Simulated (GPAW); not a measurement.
## GaAs: what the settings do to the optical spectrum

Settings are changed, step by step, from a base run on GaAs.

Program: GPAW 26.7.0. Level of theory: DFT, LDA, plane-wave PAW (GPAW data sets), scalar-relativistic, RPA, optical limit. Results are calculated unless marked as measured.

Most raw output is cut from this account.

## (1) Starting point

Symmetry: F-43m, No. 216, cubic system. Conventional cell: a = 5.654 Å, b = 5.654 Å, c = 5.654 Å, α = 90.00°, β = 90.00°, γ = 90.00°. Nearest to As lie 4 Ga at 2.45 Å. Ga has 4 As at 2.45 Å nearest. Farther neighbours are not listed.

As a file:

```
As Ga
1.0
     0.00000    2.82685    2.82685
     2.82685    0.00000    2.82685
     2.82685    2.82685    0.00000
As Ga
1 1
Cartesian
  4.2403 4.2403 4.2403
  0.0000 0.0000 0.0000
```

## (2) Ground state

The self-consistent density comes first; it also tells whether there is a gap, which decides the occupations and the need for a Drude term.

This step: DFT, LDA, plane-wave PAW (GPAW data sets), scalar-relativistic, ground state (GPAW 26.7.0).

gs.py reads:

```python
from ase import Atoms
from ase.dft.bandgap import bandgap
from gpaw import GPAW, PW, FermiDirac

atoms = Atoms(['As', 'Ga'],
              cell=[[0.000000000000, 2.826850000000, 2.826850000000],
                    [2.826850000000, 0.000000000000, 2.826850000000],
                    [2.826850000000, 2.826850000000, 0.000000000000]],
              scaled_positions=[[0.750000000000, 0.750000000000, 0.750000000000],
                                [0.000000000000, 0.000000000000, 0.000000000000]],
              pbc=[True, True, True])
atoms.calc = GPAW(mode=PW(500), xc='LDA', kpts={'size': (7, 7, 7), 'gamma': True},
                  occupations=FermiDirac(0.05), maxiter=150, txt='gs.txt')
print('energy (eV)', atoms.get_potential_energy())
print('Fermi level (eV)', atoms.calc.get_fermi_level())
print('valence electrons', atoms.calc.get_number_of_electrons())
print('gap (eV)', bandgap(atoms.calc, output=None)[0])
print('direct gap (eV)', bandgap(atoms.calc, direct=True, output=None)[0])
atoms.calc.write('gs.gpw')
```

On the command line:

```
$ OMP_NUM_THREADS=1 python gs.py
```

The job ended after 3.6 s (1 thread of Arm Neoverse V2, shared host; peak memory 0.13 GiB).

Read-outs, printed or worked out from the files:

| Property | Result |
| --- | --- |
| energy | -9.603 eV |
| Fermi energy | 4.823 eV |
| gap on the k-mesh | 0.3613 eV |
| direct gap on the mesh | 0.3613 eV |
| electrons | 8 |

There is a gap, 0.36 eV on this mesh (points off the mesh can give less), so no carriers' term is needed.

## (3) Bands for the response

The response needs many more empty bands than the density does.

This step: DFT, LDA, plane-wave PAW (GPAW data sets), scalar-relativistic, bands at fixed density (GPAW 26.7.0).

nscf.py reads:

```python
from ase.dft.bandgap import bandgap
from gpaw import GPAW, FermiDirac

calc = GPAW('gs.gpw').fixed_density(kpts={'size': (16, 16, 16), 'gamma': True}, nbands=34, convergence={'bands': 28},
                                    occupations=FermiDirac(0.001), txt='nscf.txt')
print('gap (eV)', bandgap(calc, output=None)[0])
print('direct gap (eV)', bandgap(calc, direct=True, output=None)[0])
print('top band over the Fermi level (eV)', min(calc.get_eigenvalues(kpt=k)[27] for k in range(len(calc.get_ibz_k_points()))) - calc.get_fermi_level())
calc.write('full.gpw', mode='all')
```

On the command line:

```
$ OMP_NUM_THREADS=1 python nscf.py
```

It took 89 s on 1 thread; peak memory 0.26 GiB.

## (4) Dielectric function, RPA

Local fields let the induced charge screen the field inside the cell, which as a rule lowers ε, most along directions where the density is uneven.

This step: DFT, LDA, plane-wave PAW (GPAW data sets), scalar-relativistic, RPA, optical limit (GPAW 26.7.0).

df.py reads:

```python
from gpaw.response.df import DielectricFunction

df = DielectricFunction('full.gpw', frequencies={'type': 'nonlinear', 'domega0': 0.03, 'omega2': 8},
                        ecut=50,
                        eta=0.1,
                        nbands=28,
                        txt='df.txt')
for direction in ['x']:
    df.get_dielectric_function(xc='RPA', direction=direction, filename=f'df_{direction}.csv')
```

On the command line:

```
$ OMP_NUM_THREADS=1 python df.py
```

The job ended after 9.3 s (1 thread; peak memory 0.22 GiB).

Read-outs, printed or worked out from the files:

* electronic dielectric constant ε∞, mean over x, y and z (by symmetry where fewer were run): 18.46
* centre of weight of the strongest loss peak in the window: 16.33 eV

The Im ε, E ∥ x has structure finer than the step of the table below, so its rows give means over 1 eV, whole bins alone (the curve runs from 0 to 27.8 eV). Peaks (eV: height): 0.4: 9.57, 2.0: 14.6, 4.1: 25.0, 4.6: 20.7, 5.7: 10.6.

Sum at mesh points, not converged in k; values under the direct gap are tails of Lorentzian lines. Table of Im ε, E ∥ x by photon energy; means over each step:

```
photon energy (eV)  Im ε, E ∥ x
                 1         2.26
                 2         9.09
                 3         11.2
                 4         17.8
                 5         10.8
                 6         7.30
                 7         3.90
                 8         2.18
                 9         1.91
                10         1.37
                11        0.983
                12        0.659
                13        0.489
                14        0.414
                15        0.347
                16        0.316
                17        0.266
                18        0.242
                19        0.191
                20        0.153
                21        0.136
                22        0.130
                23        0.120
                24        0.113
                25        0.121
                26        0.108
                27        0.100
```

## (5) Tetrahedron sum

Another way to do the sum over the zone.

df.py, as its differences from that of step 4:

```diff
@@ -6,2 +6,3 @@
                         nbands=28,
+                        integrationmode='tetrahedron integration',
                         txt='df.txt')
```

On the command line:

```
$ OMP_NUM_THREADS=1 python df.py
```

The job ended after 12 s (1 thread; peak memory 0.23 GiB).

Read-outs, printed or worked out from the files:

```
electronic dielectric constant ε∞, mean over x, y and z (by symmetry where fewer were run) : 16.47
centre of weight of the strongest loss peak in the window                                  : 16.65 eV
```

The tetrahedron sum gives smoother curves; where it departs from the point sum, at least one of the two isn't converged on this mesh.

The Im ε has structure finer than the step of the table below, so its rows give means over 0.5 eV, whole bins alone (the curve runs from 0 to 27.8 eV). Peaks (eV: height): base run 0.37: 9.57, 2.02: 14.6, 4.11: 25.0, 4.56: 20.7, 5.71: 10.6; tetrahedron sum 2.43: 14.7, 4.24: 23.2.

The runs together. Table of Im ε by photon energy; means over each step:

```
photon energy (eV)  base run  tetrahedron sum
               0.5      4.35             1.71
               1.0      2.39             6.10
               1.5      3.50             5.92
               2.0      10.3             8.71
               2.5      12.1             14.2
               3.0      11.8             12.3
               3.5      10.3             12.1
               4.0      20.4             18.6
               4.5      17.8             18.2
               5.0      8.82             10.9
               5.5      8.82             8.39
               6.0      7.26             7.30
               6.5      4.64             5.30
               7.0      4.06             3.99
               7.5      2.88             2.98
               8.0      2.06             2.28
               8.5      2.17             2.11
               9.0      1.95             1.92
               9.5      1.50             1.61
              10.0      1.35             1.35
              10.5      1.20             1.16
              11.0     0.923             1.03
              11.5     0.880            0.876
              12.0     0.653            0.665
              12.5     0.557            0.553
              13.0     0.476            0.481
              13.5     0.458            0.456
              14.0     0.406            0.423
              14.5     0.397            0.397
              15.0     0.336            0.342
              15.5     0.322            0.328
              16.0     0.319            0.321
              16.5     0.289            0.276
              17.0     0.256            0.286
              17.5     0.276            0.267
              18.0     0.241            0.242
              18.5     0.204            0.218
              19.0     0.197            0.186
              19.5     0.161            0.164
              20.0     0.152            0.152
              20.5     0.153            0.151
              21.0     0.134            0.137
              21.5     0.129            0.129
              22.0     0.129            0.130
              22.5     0.129            0.129
              23.0     0.119            0.119
              23.5     0.113            0.113
              24.0     0.111            0.110
              24.5     0.119            0.119
              25.0     0.121            0.124
              25.5     0.119            0.121
              26.0     0.106            0.105
              26.5     0.105            0.102
              27.0    0.0981            0.102
              27.5     0.105            0.106
```

ε∞ goes from 18.5 to 16.5 and the centre of weight of the strongest loss peak goes from 16.3 to 16.7 eV, at about the same cost with the bands' step included (this step alone took 12 s, against 9.3 s).

## (6) Long-range kernel, α = 0.2 with scissors of 0.5 eV

A model kernel that shifts strength to the edge, as excitons do.

This step: DFT, LDA, plane-wave PAW (GPAW data sets), scalar-relativistic, linear-response TDDFT with the long-range kernel, α = 0.2, optical limit (GPAW 26.7.0).

df.py reads:

```python
from gpaw.response.df import DielectricFunction

df = DielectricFunction('full.gpw', frequencies={'type': 'nonlinear', 'domega0': 0.03, 'omega2': 8},
                        ecut=50,
                        eta=0.1,
                        nbands=28,
                        eshift=0.5,
                        txt='df.txt')
for direction in ['x']:
    df.get_dielectric_function(xc='LR0.2', direction=direction, filename=f'df_{direction}.csv')
```

On the command line:

```
$ OMP_NUM_THREADS=1 python df.py
```

The job ended after 9.1 s (1 thread; peak memory 0.22 GiB).

Numbers from this step:

- electronic dielectric constant ε∞, mean over x, y and z (by symmetry where fewer were run): 17.27
- main peak of Im epsilon, first axis: 4.504 eV
- centre of weight of the strongest loss peak in the window: 17.20 eV

The Im ε has structure finer than the step of the table below, so its rows give means over 0.5 eV, whole bins alone (the curve runs from 0 to 27.8 eV). Peaks (eV: height): base run 0.37: 9.57, 2.02: 14.6, 4.11: 25.0, 4.56: 20.7, 5.71: 10.6; long-range kernel, α = 0.2 with scissors of 0.5 eV 0.85: 14.8, 1.63: 7.11, 2.51: 23.9, 4.52: 25.9, 6.18: 9.05.

The runs together. The Im ε by photon energy; means over each step:

```
photon energy (eV)  base run  long-range kernel, α = 0.2 with scissors of 0.5 eV
               0.5      4.35                                                2.11
               1.0      2.39                                                6.64
               1.5      3.50                                                3.83
               2.0      10.3                                                5.96
               2.5      12.1                                                16.7
               3.0      11.8                                                16.3
               3.5      10.3                                                14.3
               4.0      20.4                                                13.9
               4.5      17.8                                                22.5
               5.0      8.82                                                14.6
               5.5      8.82                                                7.02
               6.0      7.26                                                7.81
               6.5      4.64                                                5.94
               7.0      4.06                                                3.93
               7.5      2.88                                                3.54
               8.0      2.06                                                2.51
               8.5      2.17                                                1.87
               9.0      1.95                                                1.99
               9.5      1.50                                                1.79
              10.0      1.35                                                1.38
              10.5      1.20                                                1.26
              11.0     0.923                                                1.12
              11.5     0.880                                               0.873
              12.0     0.653                                               0.829
              12.5     0.557                                               0.622
              13.0     0.476                                               0.533
              13.5     0.458                                               0.460
              14.0     0.406                                               0.443
              14.5     0.397                                               0.394
              15.0     0.336                                               0.388
              15.5     0.322                                               0.328
              16.0     0.319                                               0.316
              16.5     0.289                                               0.314
              17.0     0.256                                               0.284
              17.5     0.276                                               0.253
              18.0     0.241                                               0.273
              18.5     0.204                                               0.238
              19.0     0.197                                               0.202
              19.5     0.161                                               0.195
              20.0     0.152                                               0.160
              20.5     0.153                                               0.151
              21.0     0.134                                               0.153
              21.5     0.129                                               0.133
              22.0     0.129                                               0.129
              22.5     0.129                                               0.129
              23.0     0.119                                               0.129
              23.5     0.113                                               0.119
              24.0     0.111                                               0.113
              24.5     0.119                                               0.111
              25.0     0.121                                               0.119
              25.5     0.119                                               0.121
              26.0     0.106                                               0.119
              26.5     0.105                                               0.106
              27.0    0.0981                                               0.105
              27.5     0.105                                              0.0984
```

ε∞ goes from 18.5 to 17.3 and the centre of weight of the strongest loss peak goes from 16.3 to 17.2 eV, at about the same cost with the bands' step included (this step alone took 9.1 s, against 9.3 s). Kernel and scissors change together here, so their effects are mixed.

## (7) Fewer bands

The geometry of step 4 again, with the band count changed.

How many empty bands does the window need?

This step: DFT, LDA, plane-wave PAW (GPAW data sets), scalar-relativistic, RPA, optical limit (GPAW 26.7.0).

df.py reads:

```python
from gpaw.response.df import DielectricFunction

df = DielectricFunction('full.gpw', frequencies={'type': 'nonlinear', 'domega0': 0.03, 'omega2': 8},
                        ecut=50,
                        eta=0.1,
                        nbands=12,
                        txt='df.txt')
for direction in ['x']:
    df.get_dielectric_function(xc='RPA', direction=direction, filename=f'df_{direction}.csv')
```

On the command line:

```
$ OMP_NUM_THREADS=1 python df.py
```

Wall time 5.7 s (1 thread); peak memory 0.2 GiB.

Read-outs, printed or worked out from the files:

```
electronic dielectric constant ε∞, mean over x, y and z (by symmetry where fewer were run) : 18.41
```

The runs together. The Im ε by photon energy; read off at these points:

```
photon energy (eV)  base run  fewer bands
               0.0         0            0
               1.0      2.15         2.15
               2.0      13.7         13.7
               2.6      13.4         13.4
               3.0      12.2         12.1
               4.0      22.3         21.9
               4.6      19.1         19.0
               5.0      7.88         7.86
               5.7      10.5         10.3
               6.0      6.62         6.63
               7.0      4.27         4.30
               8.0      2.06         2.08
               9.0      1.97         2.04
              10.0      1.34         1.42
              11.0     0.899        0.962
              12.0     0.668        0.733
              13.0     0.485            -
              14.0     0.393            -
              15.0     0.335            -
              16.0     0.322            -
              17.0     0.242            -
              18.0     0.236            -
              19.0     0.196            -
              20.0     0.150            -
              21.0     0.134            -
              22.0     0.128            -
              23.0     0.116            -
              24.0     0.109            -
              25.0     0.119            -
              26.0     0.105            -
              27.0    0.0973            -
```

ε∞ goes from 18.5 to 18.4, at about the same cost with the bands' step included (this step alone took 5.7 s, against 9.3 s).

(Part 1 of 2 ends here.)

[Machine, clock and banner lines and Python warnings are left out of the logs.]

[Logs are printed without paths, hosts, clocks, repeated set-up lines and the standing remarks that a program may print on its own settings, such as how far it seeks lower states.]

[Hosts, paths, dates, database ids (printed as entryN), source tags and the programs' standing remarks are cut or masked in the printed files.]
